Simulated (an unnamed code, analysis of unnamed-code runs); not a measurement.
# AlN (P6_3mc):Ca_Al-Bi_N, thermodynamic levels from a 72-atom cell

Aim: at which Fermi levels does Ca_Al-Bi_N in AlN (P6_3mc) change its charge? The model is a cell of 72 host atoms with 1 Ca put on a site of the host and 1 Bi put on a site of the host.

Main program and level: unnamed code; place-levels on PBE runs: charge-transition levels and formation energies with image-charge correction and potential alignment at the atomic sites; PAW set soft_1.

### Step 1. Starting point

The cell holds 72 atoms: 35 Al, 35 N, 1 Bi and 1 Ca. Its edges and angles: a = 9.389 Å, b = 9.389 Å, c = 10.035 Å, α = 90.0°, β = 90.0°, γ = 120.0°. It derives from AlN (space group P6_3mc). Nearest the centre at fractional (0.333, 0.500, 0.470): Bi11 at 0.95 Å, Ca34 at 0.95 Å, Al9 at 2.39 Å, N40 at 2.39 Å, Al2 at 2.41 Å, N43 at 2.41 Å, N35 at 2.41 Å, Al10 at 2.41 Å.

Structure file:

```xyz
72
Lattice="9.3893 0.0000 0.0000 -4.6946 8.1313 0.0000 0.0000 0.0000 10.0348" Properties=species:S:1:pos:R:3 pbc="T T T"
Al    1.5649    0.9035    2.5049
Al    0.0000    1.8070    5.0136
N     1.5649    0.9035    4.4192
N     0.0000    1.8070    1.9104
Al    1.5649    0.9035    7.5223
Al    0.0000    1.8070   10.0310
N     1.5649    0.9035    9.4366
N     0.0000    1.8070    6.9279
Al    0.0000    3.6139    2.5049
Al   -1.5649    4.5174    5.0136
Bi    0.0000    3.6139    4.4192
N    -1.5649    4.5174    1.9104
Al    0.0000    3.6139    7.5223
Al   -1.5649    4.5174   10.0310
N     0.0000    3.6139    9.4366
N    -1.5649    4.5174    6.9279
Al   -1.5649    6.3244    2.5049
Al   -3.1298    7.2279    5.0136
N    -1.5649    6.3244    4.4192
N    -3.1298    7.2279    1.9104
Al   -1.5649    6.3244    7.5223
Al   -3.1298    7.2279   10.0310
N    -1.5649    6.3244    9.4366
N    -3.1298    7.2279    6.9279
Al    4.6946    0.9035    2.5049
Al    3.1298    1.8070    5.0136
N     4.6946    0.9035    4.4192
N     3.1298    1.8070    1.9104
Al    4.6946    0.9035    7.5223
Al    3.1298    1.8070   10.0310
N     4.6946    0.9035    9.4366
N     3.1298    1.8070    6.9279
Al    3.1298    3.6139    2.5049
Ca    1.5649    4.5174    5.0136
N     3.1298    3.6139    4.4192
N     1.5649    4.5174    1.9104
Al    3.1298    3.6139    7.5223
Al    1.5649    4.5174   10.0310
N     3.1298    3.6139    9.4366
N     1.5649    4.5174    6.9279
Al    1.5649    6.3244    2.5049
Al    0.0000    7.2279    5.0136
N     1.5649    6.3244    4.4192
N     0.0000    7.2279    1.9104
Al    1.5649    6.3244    7.5223
Al    0.0000    7.2279   10.0310
N     1.5649    6.3244    9.4366
N     0.0000    7.2279    6.9279
Al    7.8244    0.9035    2.5049
Al    6.2595    1.8070    5.0136
N     7.8244    0.9035    4.4192
N     6.2595    1.8070    1.9104
Al    7.8244    0.9035    7.5223
Al    6.2595    1.8070   10.0310
N     7.8244    0.9035    9.4366
N     6.2595    1.8070    6.9279
Al    6.2595    3.6139    2.5049
Al    4.6946    4.5174    5.0136
N     6.2595    3.6139    4.4192
N     4.6946    4.5174    1.9104
Al    6.2595    3.6139    7.5223
Al    4.6946    4.5174   10.0310
N     6.2595    3.6139    9.4366
N     4.6946    4.5174    6.9279
Al    4.6946    6.3244    2.5049
Al    3.1298    7.2279    5.0136
N     4.6946    6.3244    4.4192
N     3.1298    7.2279    1.9104
Al    4.6946    6.3244    7.5223
Al    3.1298    7.2279   10.0310
N     4.6946    6.3244    9.4366
N     3.1298    7.2279    6.9279
```

The host's dielectric constants go in as inputs: (4.49, 4.49, 4.72) for the electrons alone, (8.15, 8.15, 9.65) with the ions, computed on the host (DFPT, PBEsol, on the r2SCAN cell), and a cell off the functional's own equilibrium shifts the ionic part.

The cell's shortest repeat is 9.4 Å.

### Step 2. Charge states

Levels follow from differences of total energies between charge states, each relaxed by itself.

Random displacements of about 0.05 Å break the site symmetry at the start, so that the relaxation can reach a distorted minimum if there is one. Forces are taken at the zone centre alone. The cell holds 1 electron more than the neutral one, with a uniform background that keeps it neutral on the whole.

The sampling was tested on the host first: at the k-points planned (1x1x1 Gamma-centred) its energy lies 0.046 eV an atom from the dense-mesh value, so the final energies take a denser sampling.

One of the inputs; charge, spin and start change from state to state.

Contents of qm1.relax_smeared/input.yaml:

```yaml
crystal:
  lattice:
    - [3.12975696, 3.0e-08, 0.0]
    - [-1.5648785, 2.71044902, 0.0]
    - [0.0, 0.0, 5.0174033]
  atoms:
    - { symbol: Al, position: [0.66666667, 0.33333333, 0.49923537] }
    - { symbol: Al, position: [0.33333333, 0.66666667, 0.99923537] }
    - { symbol: "N", position: [0.66666667, 0.33333333, 0.88076463] }
    - { symbol: "N", position: [0.33333333, 0.66666667, 0.38076463] }
  supercell: [3, 3, 2]
  defects:
    - { substitution: { at: 33, symbol: Ca } }
    - { substitution: { at: 10, symbol: Bi } }
total_charge: -1
basis:
  ecutwfc: 420
  xc_grid: 2
hamiltonian:
  xc: pbe
  pseudopotentials: { kind: paw, paw: { folder: soft_1 } }
kpoints:
  mp_grid: { grid: [1, 1, 1] }
scf:
  occupations: { method: fermi_dirac, width: 0.01 }
  max_iter: 80
output:
  forces: true
  charged_corrections:
    epsilon: [4.49, 4.49, 4.72]
    static_epsilon: [8.15, 8.15, 9.65]
    defect_position: [0.333333, 0.5, 0.47]
relax:
  f_tol: 0.01
  max_steps: 80
  random_displacement: { amplitude: 0.05, seed: 9303 }
checkpoint:
  write: "../qm1.relax_smeared.run"
  compress: false
  write_wavefunctions: true
  write_every: 100000
```

Command:

```console
$ dft run input.yaml --threads 4 --pin off --max-ram 7536MiB --backend cpu --events-out ev --progress --plain --runs-dir out
```

Defect states can disperse in a cell of this size, so the energy is taken again at a 2×2×2 shifted mesh, on the relaxed structure.

The run of this state that the levels use, under PBE:

Contents of qm1.point/input.yaml:

```yaml
crystal:
  checkpoint: "../qm1.relax_smeared.run"
  host: checkpoint
total_charge: -1
basis:
  ecutwfc: 420
  xc_grid: 2
hamiltonian:
  xc: pbe
  pseudopotentials: { kind: paw, paw: { folder: soft_1 } }
kpoints:
  mp_grid: { grid: [2, 2, 2], shift: [0.5, 0.5, 0.5] }
scf:
  occupations: { method: fermi_dirac, width: 0.01 }
  max_iter: 80
output:
  forces: true
  eigenvalues: true
  charged_corrections:
    epsilon: [4.49, 4.49, 4.72]
    static_epsilon: [8.15, 8.15, 9.65]
    defect_position: [0.333333, 0.5, 0.47]
  eigenstates: { localisation: true }
  populations: true
  band_densities: [{ bands: [v1, v1] }, { bands: [c1, c1] }]
  write_density: true
  write_potential: true
  volumetric_format: npy
checkpoint:
  read: "../qm1.relax_smeared.run"
  write: "../qm1.point.run"
  compress: false
  write_wavefunctions: false
  write_every: 100000
```

Relaxations under PBE at the zone centre alone; times on 4 threads of Arm Neoverse V2, shared host:

```
charge  moment (μB)  occupations    outcome  steps  largest displacement against the far atoms (Å)  time
    −1            0  fermi-dirac  converged     11                                            1.12  37 s
     0            1  fermi-dirac  converged     14                                            1.09  90 s
```

Single points under PBE at a 2×2×2 shifted mesh; times on 4 threads of Arm Neoverse V2, shared host:

```
charge  moment (μB)  occupations    outcome     time
    −1            0  fermi-dirac  converged     46 s
     0            1  fermi-dirac  converged  1.8 min
```

Distances (Å) from the ideal centre to the nearest atoms after relaxation with PBE:

```
charge  moment (μB)       1.       2.       3.       4.      5.      6.
    −1            0  Bi 0.60  Ca 2.03  Al 2.61  Al 2.62  N 2.76  N 2.77
     0            1  Bi 0.73  Ca 2.00  Al 2.64  Al 2.65  N 2.69  N 2.70
```

### Step 3. Levels against the band edges, PBE

A charged cell interacts with its images and the background, and its potential has another zero than the host's. place-levels removes the first by a point-charge model, screened by the static dielectric constant since the ions have relaxed around the charge, and the second by comparing potentials at atoms far from the defect.

The host is a run of the defect-free crystal in the same cutoffs, grids and k-points, so that basis and sampling errors cancel in part in the differences. Its band edges come from a run of the primitive cell that searches the zone for them. The host is run in a cell of 36 atoms on a matching mesh. Chemical potentials are energies per atom of Al (fcc), Ca (fcc), N (N2 molecule) and Bi (A7 rhombohedral), run with the same functional and cutoff.

Contents of levels.point.yaml:

```yaml
host:
  run: host.point.run
  levels_from: { run: edges.point.run }
states: [qm1.point.run, q0_M1.point.run]
geometry_from:
  qm1.point.run: qm1.relax_smeared.run
  q0_M1.point.run: q0_M1.relax_smeared.run
  host.point.run: host.relax.run
chemical_potentials:
  Al:
    energy: -537.508808
    dataset: <sha256 of the dataset>
  Ca:
    energy: -1816.860137
    dataset: <sha256 of the dataset>
  "N":
    energy: -384.01636
    dataset: "<sha256 of the dataset>"
  Bi:
    energy: -12399.235299
    dataset: "<sha256 of the dataset>"
epsilon: [4.49, 4.49, 4.72]
static_epsilon: [8.15, 8.15, 9.65]
vertical:
  - { from: qm1.point.run, to: qm1.point_neutral.run }
```

Command:

```console
$ dft place-levels levels.point.yaml -- --threads 4 --pin off --max-ram 7536MiB
```

Numbers of over 12 decimals in the logs are rounded to 6 here.

Log:

```text
[... repeated set-up lines and file paths are left out, and long positions are rounded to six places ...]
(0/-1) 2.427 eV above the valence edge, 1.594 eV under the conduction edge
formation energy of charge 0: +12.768 eV with the Fermi level at the valence edge
formation energy of charge -1: +15.195 eV with the Fermi level at the valence edge
vertical -1 to 0: no energy, since no alignment is typed
  the change from vertical[0].from (qm1.point.run) to vertical[0].to (qm1.point_neutral.run): by its potential at epsilon [4.49, 4.49, 4.72] it stands at 0.300 0.477 0.448, with an rms radius of about 2.2 Å (1.9 1.1 0.4 Å across the planes of the cell's [...]
  edges by pbe of host.levels_from (edges.point.run), its mesh sampled to repeats of 30.10 Å (the valence edge +0.198 eV and the conduction edge -0.666 eV from those of the host's own run), gap 4.021 eV; the host is sampled to repeats of 18.78 Å
  the defect's cells are sampled to repeats of 18.78 Å, like sampling
  charge 0: +0.000 eV for its dipole among its images, +0.164 omitted
  charge -1: -46545.7656 eV with its correction of -0.362 eV, at epsilon [8.15, 8.15, 9.65], aligned at sites: +0.6226 eV, mean over 32 atomic sites at or beyond 4.69 Å from the defect at [0.3333, 0.5000, 0.4700], with +0.000000 for the charge's moments and [...]
  of states[1] (q0_M1.point.run): the far atoms show a dipole or second moment of the defect's charge, for which the correction takes or leaves out 0.164 eV: further moments aren't read, and the relaxed atoms' own pattern can pass for one, so compare a larger [...]
  of states[0] (qm1.point.run): it parts from the run at its places by a charge that spreads by about 1.9 Å along one vector (1.4 Å or more is wide), by its potential at epsilon [4.49, 4.49, 4.72], taken for that of held ions (one typed too small widens it), [...]
  of vertical[0].from (qm1.point.run): its sublattices stand up to 0.0166 Å off the host's, which by the two runs' forces adds about -0.02 eV to its energy against the host's, and moves the band edges: relax the crystal first, and build the cells on it; [...]
```

Run time: 0.22 s. Hardware: 4 threads of Arm Neoverse V2, shared host.

Levels between the charges placed, in eV above the valence top:

```
     gap (eV)  (0/−1)
PBE      4.02    2.43
```

Corrections by state:

```
charge  moment (μB)  image terms and alignment (eV)  band filling (eV)                               ε used  over the lowest of its charge, as the program ranks them, band filling apart (eV)
     0          1.0                           0.000                  -                                    -                                                                              0.000
    −1          0.0                          -0.362                  -  principal values (8.15, 8.15, 9.65)                                                                              0.000
```

The charged structures listed were also run neutral, and place-levels reads from each pair, by the potential or the spins, how wide the charge is by which they differ; that can be the carrier of either run.

```
charge  rms radius (Å)  spread where it is widest against the cell (Å)  wide from (Å)  reading
    −1             2.2                                            1.85           1.41     wide
```

The neutral runs of these pairs need not share the spin of the lowest neutral state, and very wide values only mean spread over the cell.

From the program's caveats on the states, each cut to its opening words:

- charge 0 (1 μB): the far atoms show a dipole or second moment of the defect's charge, for which the correction takes or leaves out 0.164 eV: further moments aren't read, and [...]
- charge 0 (1 μB): its sublattices stand up to 0.0155 Å off the host's, which by the two runs' forces adds about -0.01 eV to its energy against the host's, and moves the band [...]
- charge −1: it parts from the run at its places by a charge that spreads by about 1.9 Å along one vector (1.4 Å or more is wide), by its potential at epsilon [4.49, 4.49, [...]
- charge −1: the far atoms show a dipole or second moment of the defect's charge, for which the correction takes or leaves out 0.132 eV: further moments aren't read, and [...]
- charge −1: its sublattices stand up to 0.0166 Å off the host's, which by the two runs' forces adds about -0.02 eV to its energy against the host's, and moves the band [...]

Chemical potentials of the elements' reference phases, run alike. Formation energy by charge state (elemental references; gap 4.02 eV):

```
charge  at valence top (eV)  at conduction bottom (eV)  correction included (eV)
     0                12.77                      12.77                      0.00
    −1                15.19                      11.17                     -0.36
```

| Fermi level (eV) | lowest formation energy (eV) |
| --- | --- |
| 0.00 | 12.77 |
| 0.37 | 12.77 |
| 0.73 | 12.77 |
| 1.10 | 12.77 |
| 1.46 | 12.77 |
| 1.83 | 12.77 |
| 2.19 | 12.77 |
| 2.56 | 12.63 |
| 2.93 | 12.27 |
| 3.29 | 11.90 |
| 3.66 | 11.54 |
| 4.02 | 11.17 |

### Step 4. The same at the relaxations' own k-points

The relaxations' own energies give the levels at their sampling, for comparison.

Contents of levels.relax_mesh.yaml:

```yaml
host:
  run: host.relax.run
  levels_from: { run: edges.relax.run }
states: [qm1.relax_smeared.run, q0_M1.relax_smeared.run]
chemical_potentials:
  Al:
    energy: -537.508808
    dataset: <sha256 of the dataset>
  Ca:
    energy: -1816.860137
    dataset: <sha256 of the dataset>
  "N":
    energy: -384.01636
    dataset: "<sha256 of the dataset>"
  Bi:
    energy: -12399.235299
    dataset: "<sha256 of the dataset>"
```

Command:

```console
$ dft place-levels levels.relax_mesh.yaml -- --threads 4 --pin off --max-ram 7536MiB
```

Log:

```text
(0/-1) 2.655 eV above the valence edge, 1.366 eV under the conduction edge
formation energy of charge 0: +12.503 eV with the Fermi level at the valence edge
formation energy of charge -1: +15.158 eV with the Fermi level at the valence edge
  edges by pbe of host.levels_from (edges.relax.run), its mesh sampled to repeats of 30.10 Å (the valence edge -0.055 eV and the conduction edge -0.037 eV from those of the host's own run), gap 4.021 eV; the host is sampled to repeats of 9.39 Å
[... the lines on each state left out ...]
```

Wall time 0.1 s (4 threads).

Levels between neighbouring charges, in eV above the valence top:

```
                       gap (eV)  (0/−1)
the zone centre alone      4.02    2.66
 a 2×2×2 shifted mesh      4.02    2.43
```

Going from the zone centre alone to a 2×2×2 shifted mesh moves the levels that carry no band-filling term by up to 0.23 eV and formation energies against the elements by up to 0.27 eV.

### Step 5. Results

| Item | Value |
| --- | --- |
| gap of the host | 4.02 eV (PBE) |
| level (0/minus 1) | 2.43 eV above the valence top |
| lowest of the charges placed, just above the valence top (0.02 eV) | 0 |
| lowest of the charges placed, just below the conduction bottom (0.02 eV) | −1 |
| lowest formation energy at mid-gap of the charges run, elemental references | 12.77 eV |

Of the charges placed (−1 and 0), the lowest changes at 2.43 eV (0/−1) above the valence top, in a gap of 4.02 eV. Charges above 0 and below −1 were not placed, so these runs say nothing of levels that involve them. States placed: 0 at 1 μB; −1 at 0 μB. Other spin states or structures, where not listed, weren't placed. Ca and Bi is taken at its element; compounds, which aren't counted here, bound the chemical potentials and would shift these formation energies. Going from the zone centre alone to a 2×2×2 shifted mesh moves the levels that carry no band-filling term by up to 0.23 eV and formation energies against the elements by up to 0.27 eV. Keep in mind: PBE makes the gap too small and tends to spread out bound carriers; where a gas molecule sets a chemical potential or the host's formation energy, its binding is uncorrected; spin–orbit coupling, which can matter with heavy atoms, is left out; force components of up to 0.34 eV/Å remain in a run at the final settings.

[Logs are printed without paths, hosts, clocks, repeated set-up lines and the standing remarks that a program may print on its own settings, such as how far it seeks lower states.]

[Hosts, paths, dates, database ids (printed as entryN), source tags and the programs' standing remarks are cut or masked in the printed files.]

[Where a table of states has a column of steps, it counts the stored structures, which are thinned; the runs took as many ionic steps or more.]

[A defect's name tells the site on which it was built; relaxed atoms can leave that site.]

[For some hosts the program warned that the k-mesh of the response run may be too coarse for force constants and the static dielectric constant; such warnings are not shown here.]
